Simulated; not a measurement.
## Quasiparticle gap of MoS2 (layers cut from the bulk crystal)

How far does one-shot GW move the PBEsol gap of MoS2 (layers cut from the bulk crystal)?

Calculated with an electronic-structure code; PBEsol, then G0W0 on it, plane waves, PAW.

Most raw output is cut from this account.

## (1) Set-up

The cell holds 6 atoms: 4 S and 2 Mo. Cell: a = 3.160 Å, b = 3.160 Å, c = 45.700 Å, α = 90.0°, β = 90.0°, γ = 120.0°. It derives from MoS2. Regions: layer 1, 3 atoms (2 S and 1 Mo); layer 2, 3 atoms (2 S and 1 Mo). Vacuum lies along c.

The start is a generated structure, not a measured one. At the settings of the band run the largest force is still 0.10 eV/Å. The default PAW set here is soft_2. Its files were made with PBE. The Coulomb interaction is cut off across the vacuum.

## (2) Relaxation

The structure is relaxed first.

This step: DFT, PBEsol-D3(BJ), plane waves, PAW.

input.yaml

```yaml
crystal:
  lattice:
    - [3.1599999999, 0.0, 0.0]
    - [-1.58, 2.7366402759, 0.0]
    - [0.0, 0.0, 45.7]
  atoms:
    - { symbol: S, position: [0.75000033, 0.24999967, 0.3990027351] }
    - { symbol: Mo, position: [0.08333367, 0.91666633, 0.4326460645] }
    - { symbol: S, position: [0.75000033, 0.24999967, 0.4664239645] }
    - { symbol: S, position: [0.08333367, 0.91666633, 0.5335760355] }
    - { symbol: Mo, position: [0.416667, 0.583333, 0.5672193649] }
    - { symbol: S, position: [0.08333367, 0.91666633, 0.6009972649] }
  periodic: [true, true, false]
kpoints:
  mp_grid: { grid: [9, 9, 1] }
hamiltonian:
  xc: pbesol
  dispersion: d3bj
scf:
  occupations: { method: fermi_dirac, width: 0.02 }
relax:
  f_tol: 0.01
  max_steps: 100
  cell: {}
output:
  write_density: true
  write_potential: true
  elf: true
  volumetric_format: npy
```

Command:

```
$ dft run input.yaml --threads 3 --pin off --max-ram 92160MiB --backend cuda --events-out ev --progress --plain --runs-dir out --devices 1 --max-vram 13GiB
```

It took 21 s on 1 × NVIDIA H100 80GB HBM3 (shared by 6 runs) with 3 threads of AMD EPYC 7R13 (Zen 3), shared host; peak memory 1 GiB.

Step by step:

```
step  energy less that of the first step (eV)  largest force component (eV/Å)  volume (Å³)
   1                                   0.0000                          0.2951       395.20
   2                                  -0.0423                          0.4285       376.06
   3                                  -0.0796                          0.0256       384.31
   4                                  -0.0800                          0.0128       384.35
   5                                  -0.0801                          0.0043       384.26
  6*                                  -0.0799                          0.0044       384.26
```

Relaxation steps marked * repeat the geometry before them on a plane-wave basis chosen anew for their cell, so energy and pressure can jump there.

The run keeps the 6 symmetry operations that it works with, so distortions that break them were not tested.

```
cell as run  before  after  change
      a (Å)   3.160  3.116  -1.4 %
      b (Å)   3.160  3.116  -1.4 %
```

The atoms that moved most (Å, along periodic axes as changes of fractional coordinates times the final cell, across vacuum about the mean position):

```
atom     dx     dy      dz  length
  S4  0.000  0.000  -0.191   0.191
  S3  0.000  0.000   0.190   0.190
 Mo2  0.000  0.000   0.172   0.172
 Mo5  0.000  0.000  -0.170   0.170
  S6  0.000  0.000  -0.149   0.149
  S1  0.000  0.000   0.147   0.147
```

Final coordinates:

```xyz
6
Lattice="3.1159 0.0000 0.0000 -1.5580 2.6985 0.0000 0.0000 0.0000 45.7000" Properties=species:S:1:pos:R:3
S     1.9475    0.6746   18.3817
Mo   -1.1685    2.4736   19.9443
S     1.9475    0.6746   21.5060
S    -1.1685    2.4736   24.1929
Mo    0.3895    1.5741   25.7523
S    -1.1685    2.4736   27.3166
```

The program's warnings for this run: band table not solved further.

## (3) The PBEsol band structure

Levels along a band path and on the mesh show where this functional puts the band edges.

This step: DFT, PBEsol, plane waves, PAW.

The cell differs from the one that the last finished run ended in (c 45.700 → 41.100 Å).

input.yaml

```yaml
crystal:
  lattice:
    - [3.1159354134, 0.0, 0.0]
    - [-1.5579677067, 2.6984792245, 0.0]
    - [0.0, 0.0, 41.1]
  atoms:
    - { symbol: S, position: [0.75, 0.25, 0.3913035807] }
    - { symbol: Mo, position: [0.0833333333, 0.9166666667, 0.4293211698] }
    - { symbol: S, position: [0.75, 0.25, 0.4673199411] }
    - { symbol: S, position: [0.0833333333, 0.9166666667, 0.5326951637] }
    - { symbol: Mo, position: [0.4166666667, 0.5833333333, 0.5706364349] }
    - { symbol: S, position: [0.0833333333, 0.9166666667, 0.6086964193] }
  periodic: [true, true, false]
kpoints:
  mp_grid: { grid: [9, 9, 1] }
  band_path:
    path:
      - [0, 0, 0]
      - [0.5, 0, 0]
      - [0.3333333333333, 0.3333333333333, 0]
      - [0, 0, 0]
    npoints: 10
hamiltonian:
  xc: pbesol
scf:
  occupations: { method: fermi_dirac, width: 0.02 }
  n_extra_bands: 6
output:
  eigenvalues: true
  forces: true
  stress: true
  write_density: true
  write_potential: true
  elf: true
  volumetric_format: npy
```

Wall time 12 s (1 × NVIDIA H100 80GB HBM3 (shared by 6 runs) with 3 threads); peak memory 1 GiB; 11 s of CPU time.

Numbers from this step:

```
filled bands                    : 26
gap                             : 0.9922 eV
valence top at                  : Γ
conduction bottom at            : k = (0.167, 0.167, 0.000)
least direct gap                : 1.770 eV
cell height                     : 41.10 Å
thickness between outer atoms   : 8.935 Å
ionisation potential (top face) : 5.278 eV
electron affinity (top face)    : 4.286 eV
```

Over mesh and path the gap is 0.992 eV, from k = Γ to k = (0.167, 0.167, 0.000). The least direct gap found is 1.770 eV, at k = (0.333, 0.333, 0.000). On the 9×9×1 mesh alone the same run gives 1.063 eV, so that mesh misses an edge of PBEsol: 1.063 − 0.992 = +0.071 eV. The program's warnings for this run: xc potential rough in thin density.

The electronic bands at the labelled points (eV, zero at the top of the highest nominally filled band):

```
  point  band 23  band 24  band 25  band 26  band 27  band 28  band 29  band 30
      Γ    -2.11    -1.97    -1.10     0.00     2.11     2.11     2.25     2.25
halfway    -2.36    -1.85    -1.62    -1.42     1.28     1.64     1.78     1.88
      M    -1.70    -1.50    -1.47    -1.34     1.70     1.82     2.14     2.35
halfway    -2.77    -2.56    -1.10    -0.95     1.57     1.67     2.41     2.61
      K    -3.07    -2.81    -0.79    -0.66     1.11     1.22     2.16     2.22
halfway    -1.90    -1.67    -1.59    -1.50     0.99     1.44     1.85     1.88
      Γ    -2.11    -1.97    -1.10     0.00     2.11     2.11     2.25     2.25
```

ELF in the ca plane at fractional y = 0.917, with atoms of Mo and S within 0.2 Å of it. It is the smooth field of the valence electrons, not physical close to the nuclei.

Ten even steps from '0' (0.00) to '9' (0.92), each cell a mean:
```
00000000000000000123433677424320179878842368
00000000000000002456763233257652036887522236
00000000000000024678875322478875101233123312
00000000000000024788876323578885101222124312
00000000000000002467763232257763026777422236
00000000000000000123432576424420179888742268
00000000000000000001225767722100399614752377
00000000000000000001225756732100399514752376
```
Columns run along c (16.0 Å, from fractional 0.22 to 0.60 of the cell), rows up along a (3.1 Å). Atoms in or near the plane, at fractional coordinates: Mo at (0.43, 0.08), S at (0.53, 0.08).

Valence density in the ca plane at fractional y = 0.917, with atoms of Mo and S within 0.2 Å of it. It is the smooth field of the valence electrons, not physical close to the nuclei.

Ten steps, logarithmic in the rise over the least value, from '0' (0.0 e/Å³) to '9' (6.4 e/Å³), each cell a mean:
```
00000000000000000112345898643321235666543345
00000000000000000123444555444432123455444444
00000000000000001234444333445442112233345543
00000000000000001234544333445442111233355543
00000000000000000123444455444432123444444444
00000000000000000122345788643321135566543445
00000000000000000012246999853211246646543356
00000000000000000012247999853211246545543356
```
Columns run along c (16.0 Å, from fractional 0.22 to 0.60 of the cell), rows up along a (3.1 Å). Atoms in or near the plane, at fractional coordinates: Mo at (0.43, 0.08), S at (0.53, 0.08).

## (4) One-shot GW

G0W0 replaces the xc potential by a self-energy built once from the orbitals of the start. Levels are corrected in the window of bands that the input names, at points of the mesh.

This step: G0W0 on PBEsol, plane waves, PAW.

input.yaml, the sections that differ from step 3:

```yaml
kpoints:
  mp_grid: { grid: [9, 9, 1] }
scf:
  occupations: { method: fixed }
  convergence: { dr2_threshold: 1.0e-10 }
gw:
  n_empty_bands: 459
  ecut_chi: 70.0
  qp_bands: [v2, c2]
  qp_kpoints: band_edges
  screening: { model: contour_deformation }
# crystal, hamiltonian: as in step 3
# output: removed
```

The job ended after 2.3 min (1 × NVIDIA H100 80GB HBM3 (shared by 6 runs) with 3 threads; peak memory 2.3 GiB; 3.6 min of CPU time).

This step gave:

```yaml
bands_summed: 485
plane_waves_in_the_screening_matrix: 453
q_points_in_the_mesh: 81
g0w0_gap_over_the_corrected_points: 1.634 eV
k_of_the_valence_top: 0, 0, 0
k_of_the_conduction_bottom: 0.1111, 0.2222, 0
starting_gap_on_the_mesh: 1.063 eV
z_at_the_valence_top: 0.7409
z_at_the_conduction_bottom: 0.7419
least_direct_g0w0_gap_over_the_corrected_points: 2.380 eV
```

Over 10 of 12 irreducible mesh points the G0W0 gap is 1.634 eV, from k = Γ to k = (0.111, 0.222, 0.000). The PBEsol gap of this run on the mesh is 1.063 eV. The two states that bound the G0W0 gap lie that far apart at the start, so the correction of the gap is 1.634 − 1.063 = +0.571 eV.

Labels follow the order of the start: v1 is the top filled band, c1 the lowest empty one; levels that stay degenerate share a row, the window can cut a multiplet, doubted levels are not marked in this list, bands outside the window were not corrected, and the list may be a part of the corrected levels. Levels before and after the correction, in eV, zero at the valence-band top of each column:

```
           conduction bottom  valence top
Kohn-Sham               1.06         0.00
     G0W0               1.63         0.00
```

```
                        level  occupation  energy (eV)
Kohn-Sham                Γ v2           2       -1.097
Kohn-Sham                Γ v1           2        0.000
Kohn-Sham             Γ c1-c2           0        2.111
Kohn-Sham  (0.111 0.222 0) v2           2       -1.635
Kohn-Sham  (0.111 0.222 0) v1           2       -1.527
Kohn-Sham  (0.111 0.222 0) c1           0        1.063
Kohn-Sham  (0.111 0.222 0) c2           0        1.481
     G0W0                Γ v2           2       -1.156
     G0W0                Γ v1           2        0.000
     G0W0             Γ c1-c2           0        2.731
     G0W0  (0.111 0.222 0) v2           2       -1.669
     G0W0  (0.111 0.222 0) v1           2       -1.525
     G0W0  (0.111 0.222 0) c1           0        1.634
     G0W0  (0.111 0.222 0) c2           0        2.102
```

The parts of the quasiparticle energy for the two states that bound the G0W0 gap, in eV on the run's own scale (QP = start + Σx + Σc − Vxc, with Σc at the quasiparticle energy):

```
             edge                      k  band   start       Σx      Σc      Vxc      Z      QP
      valence top                      Γ    26  −5.219  −19.384   0.770  −18.736  0.741  −5.097
conduction bottom  (0.111, 0.222, 0.000)    27  −4.156  −13.704  −3.658  −18.055  0.742  −3.463
```

## (5) Spin-orbit coupling in PBEsol

This run has two-component orbitals with spin-orbit coupling.

This step: DFT, PBEsol with spin-orbit coupling, plane waves, PAW.

input.yaml, the sections that differ from step 4:

```yaml
kpoints:
  mp_grid: { grid: [9, 9, 1] }
  band_path:
    path:
      - [0.0, 0.0, 0.0]
      - [0.5, 0.0, 0.0]
      - [0.3333333333, 0.3333333333, 0.0]
      - [0.1666666667, 0.1666666667, 0.0]
    npoints: 1
scf:
  occupations: { method: fermi_dirac, width: 0.02 }
  n_extra_bands: 12
magnetization:
  noncollinear: true
  spin_orbit: true
output:
  eigenvalues: true
  forces: true
  stress: true
# crystal, hamiltonian: as in step 4
# gw: removed
```

Wall time 11 s (1 × NVIDIA H100 80GB HBM3 (shared by 6 runs) with 3 threads); peak memory 1.1 GiB.

Numbers from this step:

```
gap                             : 0.9674 eV
valence top at                  : Γ
conduction bottom at            : k = (0.167, 0.167, 0.000)
least direct gap                : 1.693 eV
cell height                     : 41.10 Å
thickness between outer atoms   : 8.935 Å
ionisation potential (top face) : 5.275 eV
electron affinity (top face)    : 4.307 eV
```

Over mesh and listed points the gap is 0.967 eV, from k = Γ to k = (0.167, 0.167, 0.000). The least direct gap found is 1.693 eV, at k = (0.333, 0.333, 0.000). On the 9×9×1 mesh alone the same run gives 1.039 eV, so that mesh misses an edge of PBEsol+SOC: 1.039 − 0.967 = +0.072 eV. PBEsol+SOC against PBEsol: 0.967 − 0.992 = −0.025 eV, with the same mesh, set of files (read in its fully relativistic form for the spin-orbit run) and cutoff, and both edges at the same k points. The spin-orbit run sees mesh and listed points alone, so its gap is an upper bound: the coupling can move an edge off these points, the more so as this crystal has no centre of inversion, and the change over the zone, its sign included where it is small, is not known.

## (6) The runs together

Each gap is the least one over the points named; times are wall times on shared hosts, not benchmarks. A G0W0 time includes the run's own self-consistent start. Runs with listed points see these and the mesh alone, so an edge that moves elsewhere is missed. Rows marked * are further runs, not shown as steps, whose inputs differ from the G0W0 step on the same start in the columns given; solver thresholds can differ too.

```
       level   mesh       files, cutoff  bands summed, screening                            points  gap (eV)  valence top      conduction bottom  least direct gap (eV)     time
      PBEsol  9×9×1  soft_2 PAW, 420 eV                        -                     mesh and path     0.992            Γ  (0.167, 0.167, 0.000)                  1.770     12 s
  PBEsol+SOC  9×9×1  soft_2 PAW, 420 eV                        -            mesh and listed points     0.967            Γ  (0.167, 0.167, 0.000)                  1.693     11 s
G0W0@PBEsol*  9×9×1  soft_2 PAW, 420 eV               209, 38 eV  10 of 12 irreducible mesh points     1.582            Γ  (0.111, 0.222, 0.000)                  2.402     49 s
 G0W0@PBEsol  9×9×1  soft_2 PAW, 420 eV               485, 70 eV  10 of 12 irreducible mesh points     1.634            Γ  (0.111, 0.222, 0.000)                  2.380  2.3 min
```

## (7) What came out

```json
{"PBEsol gap over mesh and path": "0.992 eV, from k = Γ to k = (0.167, 0.167, 0.000)", "G0W0@PBEsol gap over 10 of 12 irreducible mesh points": "1.634 eV, from k = Γ to k = (0.111, 0.222, 0.000)", "PBEsol+SOC gap over mesh and listed points": "0.967 eV", "GW settings": "9×9×1 mesh, 459 empty bands, screening to 70 eV", "known limits": "finite bands, screening cutoff and k mesh; no spin-orbit coupling in G0W0; screening cutoff under 40 eV in some runs"}
```

**Reading.** Over 10 of 12 irreducible mesh points the G0W0 gap is 1.634 eV, from k = Γ to k = (0.111, 0.222, 0.000). The PBEsol gap of this run on the mesh is 1.063 eV. The two states that bound the G0W0 gap lie that far apart at the start, so the correction of the gap is 1.634 − 1.063 = +0.571 eV. The valence state moves by −5.097 − (−5.219) = +0.122 eV and the conduction state by −3.463 − (−4.156) = +0.693 eV, on the run's own scale; with 209 bands the edge states move by +0.491 and +1.010 eV, so the split between the edges depends on the bands and cutoff. Over mesh and path, PBEsol puts the conduction bottom at k = (0.167, 0.167, 0.000), where no G0W0 correction was computed. The G0W0 gap over the whole zone is therefore not known from this run; at its settings it can only be equal to or under the 1.634 eV found, and no correction is carried over from another point. For the start itself the gap is 0.992 eV over mesh and path and 1.063 eV on the mesh of the G0W0 run. From 209 bands and 38 eV to 485 bands and 70 eV the gap moves by 1.634 − 1.582 = +0.052 eV; bands and screening cutoff rise together, so their parts are not told apart. Two runs can't test a law of convergence, so the limit is not known. PBEsol+SOC against PBEsol: 0.967 − 0.992 = −0.025 eV, with the same mesh, set of files (read in its fully relativistic form for the spin-orbit run) and cutoff, and both edges at the same k points. The spin-orbit run sees mesh and listed points alone, so its gap is an upper bound: the coupling can move an edge off these points, the more so as this crystal has no centre of inversion, and the change over the zone, its sign included where it is small, is not known. What spin-orbit coupling does to the G0W0 levels was not computed, so no sum with the G0W0 gap is formed. The G0W0 runs are scalar-relativistic. No pair of G0W0 runs that differ in the mesh alone is shown (9×9×1 is a supercell whose nearest images lie 28 Å apart), so the error from the mesh is not known here. G0W0 is shown with one set of atomic data (soft_2 PAW), so the error from the files is not known here. A screening cutoff under 40 eV is crude: G0W0@PBEsol with 209 bands at 38 eV.

[Paths, hosts, dates, memory and timing lines, banners, echoed tables and standing remarks are left out of the program output.]

[Logs are printed without paths, hosts, clocks, repeated set-up lines and the standing remarks that a program may print on its own settings, such as how far it seeks lower states.]

[Runs of the session that timed out or met a known fault of the program may be left out.]

[Cells called generated may have been cut or substituted from an entry of the Crystallography Open Database or the Materials Project.]

[Hosts, paths, dates, database ids (printed as entryN), source tags and the programs' standing remarks are cut or masked in the printed files.]
